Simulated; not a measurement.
# CuO (Tenorite): parallel and opposed starts, part 2 of 3

Aim: find out whether CuO (Tenorite) carries moments, and which collinear order costs least.

Plane-wave spin-polarised DFT; first run at PBEsol with U = 6 eV on Cu d; each input names its own settings.

So far, largest site moment (μB): step 2 (run 1 (ferro ++)) 0.628; step 3 (run 2 (antiferro +−)) 0.556.

## (4) Run 3 (antiferro q=(0,1/2,0) +−+−)

Level of this step: PBEsol with U = 6 eV on Cu d; plane-wave spin-polarised DFT, collinear, default PAW files, self-consistent single point.

Wavevectors q are in fractions of the reciprocal vectors of the first cell as typed.

To compare like with like, the orbital state of the lowest run so far is carried over.

This order needs a doubled cell of 8 atoms.

Input file input.yaml:

```yaml
crystal:
  lattice:
    - [2.34185, -1.7113, 0.0]
    - [4.6837, 3.4226, 0.0]
    - [-0.8500274268, 0.0, 5.0578693947]
  atoms:
    - { symbol: Cu, position: [0.0, 0.25, 0.0], spin: 1.0 }
    - { symbol: Cu, position: [0.0, 0.75, 0.0], spin: -1.0 }
    - { symbol: Cu, position: [0.5, 0.0, 0.5], spin: 1.0 }
    - { symbol: Cu, position: [0.5, 0.5, 0.5], spin: -1.0 }
    - { symbol: O, position: [0.5816, 0.2092, 0.25] }
    - { symbol: O, position: [0.5816, 0.7092, 0.25] }
    - { symbol: O, position: [0.4184, 0.2908, 0.75] }
    - { symbol: O, position: [0.4184, 0.7908, 0.75] }
magnetization:
  spin_polarized: true
kpoints:
  mp_grid: { grid: [12, 6, 6] }
hamiltonian:
  xc: pbesol
  hubbard:
    occupation_matrices:
      a0_more:
        matrix:
          - [0.9955, -0.0007, -0.0016, -0.0009, 0.0037]
          - [-0.0007, 0.9893, 0.0056, -0.0029, 0.0028]
          - [-0.0016, 0.0056, 0.99, 0.0009, 0.004]
          - [-0.0009, -0.0029, 0.0009, 0.9946, 0.0027]
          - [0.0037, 0.0028, 0.004, 0.0027, 0.9863]
      a0_less:
        matrix:
          - [0.9964, 0.0016, -0.0034, -0.0002, 0.0045]
          - [0.0016, 0.6679, 0.2391, -0.1061, -0.035]
          - [-0.0034, 0.2391, 0.8216, 0.0758, 0.0317]
          - [-0.0002, -0.1061, 0.0758, 0.9636, -0.0092]
          - [0.0045, -0.035, 0.0317, -0.0092, 0.9819]
      a1_more:
        matrix:
          - [0.9955, -0.0007, 0.0016, -0.0009, -0.0037]
          - [-0.0007, 0.9893, -0.0056, -0.0029, -0.0028]
          - [0.0016, -0.0056, 0.99, -0.0009, 0.004]
          - [-0.0009, -0.0029, -0.0009, 0.9946, -0.0027]
          - [-0.0037, -0.0028, 0.004, -0.0027, 0.9863]
      a1_less:
        matrix:
          - [0.9964, 0.0016, 0.0034, -0.0002, -0.0045]
          - [0.0016, 0.6679, -0.2391, -0.1061, 0.035]
          - [0.0034, -0.2391, 0.8216, -0.0758, 0.0317]
          - [-0.0002, -0.1061, -0.0758, 0.9636, 0.0092]
          - [-0.0045, 0.035, 0.0317, 0.0092, 0.9819]
    sites:
      - { site: 0, l: d, u_eff: 6.0, starting_ns: [{ spin: up, occupation_matrix: a0_more }, { spin: down, occupation_matrix: a0_less }] }
      - { site: 1, l: d, u_eff: 6.0, starting_ns: [{ spin: up, occupation_matrix: a0_less }, { spin: down, occupation_matrix: a0_more }] }
      - { site: 2, l: d, u_eff: 6.0, starting_ns: [{ spin: up, occupation_matrix: a1_more }, { spin: down, occupation_matrix: a1_less }] }
      - { site: 3, l: d, u_eff: 6.0, starting_ns: [{ spin: up, occupation_matrix: a1_less }, { spin: down, occupation_matrix: a1_more }] }
scf:
  occupations: { method: fermi_dirac, width: 0.05 }
  lower_state_search: "off"
checkpoint:
  write: ground.run
  compress: false
  write_wavefunctions: false
  write_every: 100000
```

On the command line:

```sh
$ dft run input.yaml --threads 4 --pin off --max-ram 8192MiB --backend cpu --events-out ev --progress --plain --runs-dir out
```

Numbers of over 12 decimals in the logs are rounded to 6 here.

Log:

```text
[...]
Crystal: 8 atoms, lattice volume = 81.080 Å³
Basis set: ecut = 420 eV, 1581 PW (Γ)
Bands: 63, of which v1, the nominal top of the filled ones, is band 50 counted from 1 (49 counted from 0)
Symmetry: 1 space group operations
[...]
k-points: 220 of 432 (time reversal used)
[...]
Starting moments: Σ|m| = 4 μB on 4 of 8 sites
[...]
Free energy (F): -28588.280462 eV
[...]
Internal energy: -28588.280287 eV  (E = F + TS)
E sigma→0 (E₀):  -28588.280375 eV
Entropy (-TS):   -0.000175 eV (-0.022 meV/atom)
Fermi energy:    11.634976 eV
[...]
--- Specified on-site occupations, and those of the state reported ---
  electrons in the specified blocks: 37.5484 specified, 37.5335 found
[...]
Occupation matrices written to <dir>
[key lines of the parts left out:]
SCF converged after 22 iterations
Magnetization: 0.0000 μB (50.0000 up, 50.0000 down)
```

Elapsed: 2.1 min, on 4 threads of Arm Neoverse N1, shared host; peak memory 1.6 GiB.

Site moment by atom:

```
atom  site moment (μB)
 Cu1             0.583
 Cu2            -0.583
 Cu3             0.580
 Cu4            -0.580
  O5             0.147
  O6            -0.147
  O7             0.164
  O8            -0.164
```

The run ends antiferromagnetic, with moments up to 0.583 μB, 21.5 meV an atom below the first run in free energy.

## (5) Order 4, typed as antiferro q=(1/2,1/2,1/2) +−+−

A self-consistent run from these starting moments shows which magnetic state they lead to.

To compare like with like, the orbital state of the lowest run so far is carried over.

This order needs a doubled cell of 8 atoms.

This run holds the same structure in another cell (a 2.900 → 5.801 Å, b 5.801 → 4.684 Å, c 5.129 → 5.544 Å, α 97.7 → 74.4°, β 97.7 → 66.5°, γ 72.3 → 36.2°).

input.yaml: that of step 4 with these lines changed.

```diff
@@ -2,14 +2,14 @@
   lattice:
-    - [2.34185, -1.7113, 0.0]
-    - [4.6837, 3.4226, 0.0]
-    - [-0.8500274268, 0.0, 5.0578693947]
+    - [4.6837, -3.4226, 0.0]
+    - [4.6837, 0.0, 0.0]
+    - [1.4918225732, -1.7113, 5.0578693947]
   atoms:
-    - { symbol: Cu, position: [0.0, 0.25, 0.0], spin: 1.0 }
-    - { symbol: Cu, position: [0.0, 0.75, 0.0], spin: -1.0 }
-    - { symbol: Cu, position: [0.5, 0.0, 0.5], spin: 1.0 }
-    - { symbol: Cu, position: [0.5, 0.5, 0.5], spin: -1.0 }
-    - { symbol: O, position: [0.5816, 0.2092, 0.25] }
-    - { symbol: O, position: [0.5816, 0.7092, 0.25] }
-    - { symbol: O, position: [0.4184, 0.2908, 0.75] }
-    - { symbol: O, position: [0.4184, 0.7908, 0.75] }
+    - { symbol: Cu, position: [0.75, 0.5, 0.0], spin: 1.0 }
+    - { symbol: Cu, position: [0.25, 0.5, 0.0], spin: -1.0 }
+    - { symbol: Cu, position: [0.0, 0.0, 0.5], spin: 1.0 }
+    - { symbol: Cu, position: [0.5, 0.0, 0.5], spin: -1.0 }
+    - { symbol: O, position: [0.9566, 0.4184, 0.25] }
+    - { symbol: O, position: [0.4566, 0.4184, 0.25] }
+    - { symbol: O, position: [0.5434, 0.5816, 0.75] }
+    - { symbol: O, position: [0.0434, 0.5816, 0.75] }
 magnetization:
@@ -17,3 +17,3 @@
 kpoints:
-  mp_grid: { grid: [12, 6, 6] }
+  mp_grid: { grid: [11, 11, 11] }
 hamiltonian:
```

Log:

```text
[...]
Crystal: 8 atoms, lattice volume = 81.080 Å³
Basis set: ecut = 420 eV, 1589 PW (Γ)
Bands: 63, of which v1, the nominal top of the filled ones, is band 50 counted from 1 (49 counted from 0)
Symmetry: 2 space group operations
[...]
k-points: 366 of 1331 (time reversal used)
[...]
Starting moments: Σ|m| = 4 μB on 4 of 8 sites
[...]
Free energy (F): -28588.310767 eV
[...]
Internal energy: -28588.310676 eV  (E = F + TS)
E sigma→0 (E₀):  -28588.310721 eV
Entropy (-TS):   -0.000091 eV (-0.011 meV/atom)
Fermi energy:    11.669470 eV
[...]
--- Specified on-site occupations, and those of the state reported ---
  electrons in the specified blocks: 37.5484 specified, 37.5480 found
[...]
Occupation matrices written to <dir>
[key lines of the parts left out:]
SCF converged after 20 iterations
Magnetization: 0.0000 μB (50.0000 up, 50.0000 down)
```

Run time: 3.1 min. Hardware: 4 threads; peak memory 2.4 GiB; 12 min of CPU time.

The run ends antiferromagnetic, with moments up to 0.575 μB, 25.3 meV an atom below the first run in free energy.

## (6) Run 5 (antiferro q=(1/2,1/2,0) +−+−)

The density is converged from the given moments; the state reached depends on that start.

To compare like with like, the orbital state of the lowest run so far is carried over.

The cell is doubled to 8 atoms to hold this order.

This run holds the same structure in another cell (c 5.544 → 5.129 Å, α 74.4 → 99.5°, β 66.5 → 97.7°).

input.yaml: that of step 5 with these lines changed.

```diff
@@ -4,3 +4,3 @@
     - [4.6837, 0.0, 0.0]
-    - [1.4918225732, -1.7113, 5.0578693947]
+    - [-0.8500274268, 0.0, 5.0578693947]
   atoms:
@@ -8,8 +8,8 @@
     - { symbol: Cu, position: [0.25, 0.5, 0.0], spin: -1.0 }
-    - { symbol: Cu, position: [0.0, 0.0, 0.5], spin: 1.0 }
-    - { symbol: Cu, position: [0.5, 0.0, 0.5], spin: -1.0 }
-    - { symbol: O, position: [0.9566, 0.4184, 0.25] }
-    - { symbol: O, position: [0.4566, 0.4184, 0.25] }
-    - { symbol: O, position: [0.5434, 0.5816, 0.75] }
-    - { symbol: O, position: [0.0434, 0.5816, 0.75] }
+    - { symbol: Cu, position: [0.25, 0.0, 0.5], spin: 1.0 }
+    - { symbol: Cu, position: [0.75, 0.0, 0.5], spin: -1.0 }
+    - { symbol: O, position: [0.0816, 0.4184, 0.25] }
+    - { symbol: O, position: [0.5816, 0.4184, 0.25] }
+    - { symbol: O, position: [0.9184, 0.5816, 0.75] }
+    - { symbol: O, position: [0.4184, 0.5816, 0.75] }
 magnetization:
@@ -17,3 +17,3 @@
 kpoints:
-  mp_grid: { grid: [11, 11, 11] }
+  mp_grid: { grid: [6, 12, 6] }
 hamiltonian:
```

Log:

```text
[...]
Crystal: 8 atoms, lattice volume = 81.080 Å³
Basis set: ecut = 420 eV, 1593 PW (Γ)
Bands: 63, of which v1, the nominal top of the filled ones, is band 50 counted from 1 (49 counted from 0)
Symmetry: 4 space group operations
[...]
k-points: 134 of 432
[...]
Starting moments: Σ|m| = 4 μB on 4 of 8 sites
[...]
Free energy (F): -28588.414777 eV
[...]
Internal energy: -28588.414726 eV  (E = F + TS)
E sigma→0 (E₀):  -28588.414752 eV
Entropy (-TS):   -0.000051 eV (-0.006 meV/atom)
Fermi energy:    11.735915 eV
[...]
--- Specified on-site occupations, and those of the state reported ---
  electrons in the specified blocks: 37.5484 specified, 37.5641 found
[...]
Occupation matrices written to <dir>
[key lines of the parts left out:]
SCF converged after 18 iterations
Magnetization: 0.0000 μB (50.0000 up, 50.0000 down)
```

Elapsed: 36 s, on 4 threads; peak memory 1.2 GiB; 2.3 min of CPU time.

The run ends antiferromagnetic, with moments up to 0.562 μB, 38.3 meV an atom below the first run in free energy.

## (7) Run 6 (antiferro q=(0,0,1/2) +−+−)

To compare like with like, the orbital state of the lowest run so far is carried over.

This order needs a doubled cell of 8 atoms.

This run holds the same structure in another cell (a 5.801 → 2.900 Å, b 4.684 → 2.900 Å, c 5.129 → 10.258 Å, α 99.5 → 97.7°, γ 36.2 → 72.3°).

Input file input.yaml:

```yaml
crystal:
  lattice:
    - [2.34185, -1.7113, 0.0]
    - [2.34185, 1.7113, 0.0]
    - [-1.7000548536, 0.0, 10.1157387894]
  atoms:
    - { symbol: Cu, position: [0.0, 0.5, 0.0], spin: 1.0 }
    - { symbol: Cu, position: [0.0, 0.5, 0.5], spin: -1.0 }
    - { symbol: Cu, position: [0.5, 0.0, 0.25], spin: 1.0 }
    - { symbol: Cu, position: [0.5, 0.0, 0.75], spin: -1.0 }
    - { symbol: O, position: [0.5816, 0.4184, 0.125] }
    - { symbol: O, position: [0.5816, 0.4184, 0.625] }
    - { symbol: O, position: [0.4184, 0.5816, 0.375] }
    - { symbol: O, position: [0.4184, 0.5816, 0.875] }
magnetization:
  spin_polarized: true
kpoints:
  mp_grid: { grid: [12, 12, 3] }
hamiltonian:
  xc: pbesol
  hubbard:
    occupation_matrices:
      a0_more:
        matrix:
          - [0.9962, -0.0008, -0.0015, -0.0018, 0.0038]
          - [-0.0008, 0.9897, 0.0062, -0.0026, 0.0031]
          - [-0.0015, 0.0062, 0.9896, 0.001, 0.004]
          - [-0.0018, -0.0026, 0.001, 0.9955, 0.0028]
          - [0.0038, 0.0031, 0.004, 0.0028, 0.9866]
      a0_less:
        matrix:
          - [0.9957, 0.0031, -0.0046, 0.0012, 0.0049]
          - [0.0031, 0.6729, 0.2371, -0.1075, -0.0333]
          - [-0.0046, 0.2371, 0.8216, 0.0774, 0.0305]
          - [0.0012, -0.1075, 0.0774, 0.9609, -0.0093]
          - [0.0049, -0.0333, 0.0305, -0.0093, 0.9817]
      a1_more:
        matrix:
          - [0.9962, -0.0008, 0.0015, -0.0018, -0.0038]
          - [-0.0008, 0.9897, -0.0062, -0.0026, -0.0031]
          - [0.0015, -0.0062, 0.9896, -0.001, 0.004]
          - [-0.0018, -0.0026, -0.001, 0.9955, -0.0028]
          - [-0.0038, -0.0031, 0.004, -0.0028, 0.9866]
      a1_less:
        matrix:
          - [0.9957, 0.0031, 0.0046, 0.0012, -0.0049]
          - [0.0031, 0.6729, -0.2371, -0.1075, 0.0333]
          - [0.0046, -0.2371, 0.8216, -0.0774, 0.0305]
          - [0.0012, -0.1075, -0.0774, 0.9609, 0.0093]
          - [-0.0049, 0.0333, 0.0305, 0.0093, 0.9817]
    sites:
      - { site: 0, l: d, u_eff: 6.0, starting_ns: [{ spin: up, occupation_matrix: a0_more }, { spin: down, occupation_matrix: a0_less }] }
      - { site: 1, l: d, u_eff: 6.0, starting_ns: [{ spin: up, occupation_matrix: a0_less }, { spin: down, occupation_matrix: a0_more }] }
      - { site: 2, l: d, u_eff: 6.0, starting_ns: [{ spin: up, occupation_matrix: a1_more }, { spin: down, occupation_matrix: a1_less }] }
      - { site: 3, l: d, u_eff: 6.0, starting_ns: [{ spin: up, occupation_matrix: a1_less }, { spin: down, occupation_matrix: a1_more }] }
scf:
  occupations: { method: fermi_dirac, width: 0.05 }
  lower_state_search: "off"
checkpoint:
  write: ground.run
  compress: false
  write_wavefunctions: false
  write_every: 100000
```

Log:

```text
[...]
Crystal: 8 atoms, lattice volume = 81.080 Å³
Basis set: ecut = 420 eV, 1569 PW (Γ)
Bands: 63, of which v1, the nominal top of the filled ones, is band 50 counted from 1 (49 counted from 0)
Symmetry: 2 space group operations
[...]
k-points: 121 of 432 (time reversal used)
[...]
Starting moments: Σ|m| = 4 μB on 4 of 8 sites
[...]
Free energy (F): -28588.298589 eV
[...]
Internal energy: -28588.298474 eV  (E = F + TS)
E sigma→0 (E₀):  -28588.298532 eV
Entropy (-TS):   -0.000114 eV (-0.014 meV/atom)
Fermi energy:    11.670830 eV
[...]
--- Specified on-site occupations, and those of the state reported ---
  electrons in the specified blocks: 37.5616 specified, 37.5316 found
[...]
Occupation matrices written to <dir>
[key lines of the parts left out:]
SCF converged after 19 iterations
Magnetization: 0.0000 μB (50.0000 up, 50.0000 down)
```

Wall time 58 s (4 threads); peak memory 1 GiB.

The run ends antiferromagnetic, with moments up to 0.582 μB, 23.7 meV an atom below the first run in free energy.

## (8) Order 7, typed as antiferro +−

The same order again, its shells started from the orbital state of the lowest run.

input.yaml: that of step 7 with these lines changed.

```diff
@@ -4,12 +4,8 @@
     - [2.34185, 1.7113, 0.0]
-    - [-1.7000548536, 0.0, 10.1157387894]
+    - [-0.8500274268, 0.0, 5.0578693947]
   atoms:
     - { symbol: Cu, position: [0.0, 0.5, 0.0], spin: 1.0 }
-    - { symbol: Cu, position: [0.0, 0.5, 0.5], spin: -1.0 }
-    - { symbol: Cu, position: [0.5, 0.0, 0.25], spin: 1.0 }
-    - { symbol: Cu, position: [0.5, 0.0, 0.75], spin: -1.0 }
-    - { symbol: O, position: [0.5816, 0.4184, 0.125] }
-    - { symbol: O, position: [0.5816, 0.4184, 0.625] }
-    - { symbol: O, position: [0.4184, 0.5816, 0.375] }
-    - { symbol: O, position: [0.4184, 0.5816, 0.875] }
+    - { symbol: Cu, position: [0.5, 0.0, 0.5], spin: -1.0 }
+    - { symbol: O, position: [0.5816, 0.4184, 0.25] }
+    - { symbol: O, position: [0.4184, 0.5816, 0.75] }
 magnetization:
@@ -17,3 +13,3 @@
 kpoints:
-  mp_grid: { grid: [12, 12, 3] }
+  mp_grid: { grid: [12, 12, 6] }
 hamiltonian:
@@ -52,5 +48,3 @@
       - { site: 0, l: d, u_eff: 6.0, starting_ns: [{ spin: up, occupation_matrix: a0_more }, { spin: down, occupation_matrix: a0_less }] }
-      - { site: 1, l: d, u_eff: 6.0, starting_ns: [{ spin: up, occupation_matrix: a0_less }, { spin: down, occupation_matrix: a0_more }] }
-      - { site: 2, l: d, u_eff: 6.0, starting_ns: [{ spin: up, occupation_matrix: a1_more }, { spin: down, occupation_matrix: a1_less }] }
-      - { site: 3, l: d, u_eff: 6.0, starting_ns: [{ spin: up, occupation_matrix: a1_less }, { spin: down, occupation_matrix: a1_more }] }
+      - { site: 1, l: d, u_eff: 6.0, starting_ns: [{ spin: up, occupation_matrix: a1_less }, { spin: down, occupation_matrix: a1_more }] }
 scf:
```

Log:

```text
[...]
Crystal: 4 atoms, lattice volume = 40.540 Å³
Basis set: ecut = 420 eV, 787 PW (Γ)
Bands: 32, of which v1, the nominal top of the filled ones, is band 25 counted from 1 (24 counted from 0)
Symmetry: 2 space group operations
[...]
k-points: 436 of 864
[...]
Starting moments: Σ|m| = 2 μB on 2 of 4 sites
[...]
Free energy (F): -14294.189121 eV
[...]
Internal energy: -14294.189031 eV  (E = F + TS)
E sigma→0 (E₀):  -14294.189076 eV
Entropy (-TS):   -0.000091 eV (-0.023 meV/atom)
Fermi energy:    11.674161 eV
[...]
--- Specified on-site occupations, and those of the state reported ---
  electrons in the specified blocks: 18.7808 specified, 18.7764 found
[...]
Occupation matrices written to <dir>
[key lines of the parts left out:]
SCF converged after 19 iterations
Magnetization: 0.0000 μB (25.0000 up, 25.0000 down)
```

Wall time 53 s (4 threads); peak memory 1.1 GiB.

The run ends antiferromagnetic, with moments up to 0.556 μB, 33.7 meV an atom below the first run in free energy.

It ends on the same state as the earlier run of this order.

## (9) Run 8 (antiferro q=(1/2,1/2,1/2) +−+−)

The same order again, its shells started from the orbital state of the lowest run.

input.yaml: that of step 8 with these lines changed.

```diff
@@ -2,10 +2,14 @@
   lattice:
-    - [2.34185, -1.7113, 0.0]
-    - [2.34185, 1.7113, 0.0]
-    - [-0.8500274268, 0.0, 5.0578693947]
+    - [4.6837, -3.4226, 0.0]
+    - [4.6837, 0.0, 0.0]
+    - [1.4918225732, -1.7113, 5.0578693947]
   atoms:
-    - { symbol: Cu, position: [0.0, 0.5, 0.0], spin: 1.0 }
+    - { symbol: Cu, position: [0.75, 0.5, 0.0], spin: 1.0 }
+    - { symbol: Cu, position: [0.25, 0.5, 0.0], spin: -1.0 }
+    - { symbol: Cu, position: [0.0, 0.0, 0.5], spin: 1.0 }
     - { symbol: Cu, position: [0.5, 0.0, 0.5], spin: -1.0 }
-    - { symbol: O, position: [0.5816, 0.4184, 0.25] }
-    - { symbol: O, position: [0.4184, 0.5816, 0.75] }
+    - { symbol: O, position: [0.9566, 0.4184, 0.25] }
+    - { symbol: O, position: [0.4566, 0.4184, 0.25] }
+    - { symbol: O, position: [0.5434, 0.5816, 0.75] }
+    - { symbol: O, position: [0.0434, 0.5816, 0.75] }
 magnetization:
@@ -13,3 +17,3 @@
 kpoints:
-  mp_grid: { grid: [12, 12, 6] }
+  mp_grid: { grid: [11, 11, 11] }
 hamiltonian:
@@ -48,3 +52,5 @@
       - { site: 0, l: d, u_eff: 6.0, starting_ns: [{ spin: up, occupation_matrix: a0_more }, { spin: down, occupation_matrix: a0_less }] }
-      - { site: 1, l: d, u_eff: 6.0, starting_ns: [{ spin: up, occupation_matrix: a1_less }, { spin: down, occupation_matrix: a1_more }] }
+      - { site: 1, l: d, u_eff: 6.0, starting_ns: [{ spin: up, occupation_matrix: a0_less }, { spin: down, occupation_matrix: a0_more }] }
+      - { site: 2, l: d, u_eff: 6.0, starting_ns: [{ spin: up, occupation_matrix: a1_more }, { spin: down, occupation_matrix: a1_less }] }
+      - { site: 3, l: d, u_eff: 6.0, starting_ns: [{ spin: up, occupation_matrix: a1_less }, { spin: down, occupation_matrix: a1_more }] }
 scf:
```

Log:

```text
[...]
Crystal: 8 atoms, lattice volume = 81.080 Å³
Basis set: ecut = 420 eV, 1589 PW (Γ)
Bands: 63, of which v1, the nominal top of the filled ones, is band 50 counted from 1 (49 counted from 0)
Symmetry: 2 space group operations
[...]
k-points: 366 of 1331 (time reversal used)
[...]
Starting moments: Σ|m| = 4 μB on 4 of 8 sites
[...]
Free energy (F): -28588.310767 eV
[...]
Internal energy: -28588.310676 eV  (E = F + TS)
E sigma→0 (E₀):  -28588.310721 eV
Entropy (-TS):   -0.000091 eV (-0.011 meV/atom)
Fermi energy:    11.669489 eV
[...]
--- Specified on-site occupations, and those of the state reported ---
  electrons in the specified blocks: 37.5616 specified, 37.5480 found
[...]
Occupation matrices written to <dir>
[key lines of the parts left out:]
SCF converged after 20 iterations
Magnetization: 0.0000 μB (50.0000 up, 50.0000 down)
```

Wall time 3.2 min (4 threads); peak memory 2.4 GiB; 13 min of CPU time.

The run ends antiferromagnetic, with moments up to 0.575 μB, 25.3 meV an atom below the first run in free energy.

It ends on the same state as the earlier run of this order.

(Part 2 of 3 ends here.)

[Logs and program files are shortened in this print: banners, set-up blocks, solver, clock and traceback lines can be left out without a mark of their own.]

[Logs are printed without paths, hosts, clocks, repeated set-up lines and the standing remarks that a program may print on its own settings, such as how far it seeks lower states.]

[Hosts, paths, dates, database ids (printed as entryN), source tags and the programs' standing remarks are cut or masked in the printed files.]

[Where a cell is said to come from a database of computed structures, the database is the Materials Project.]
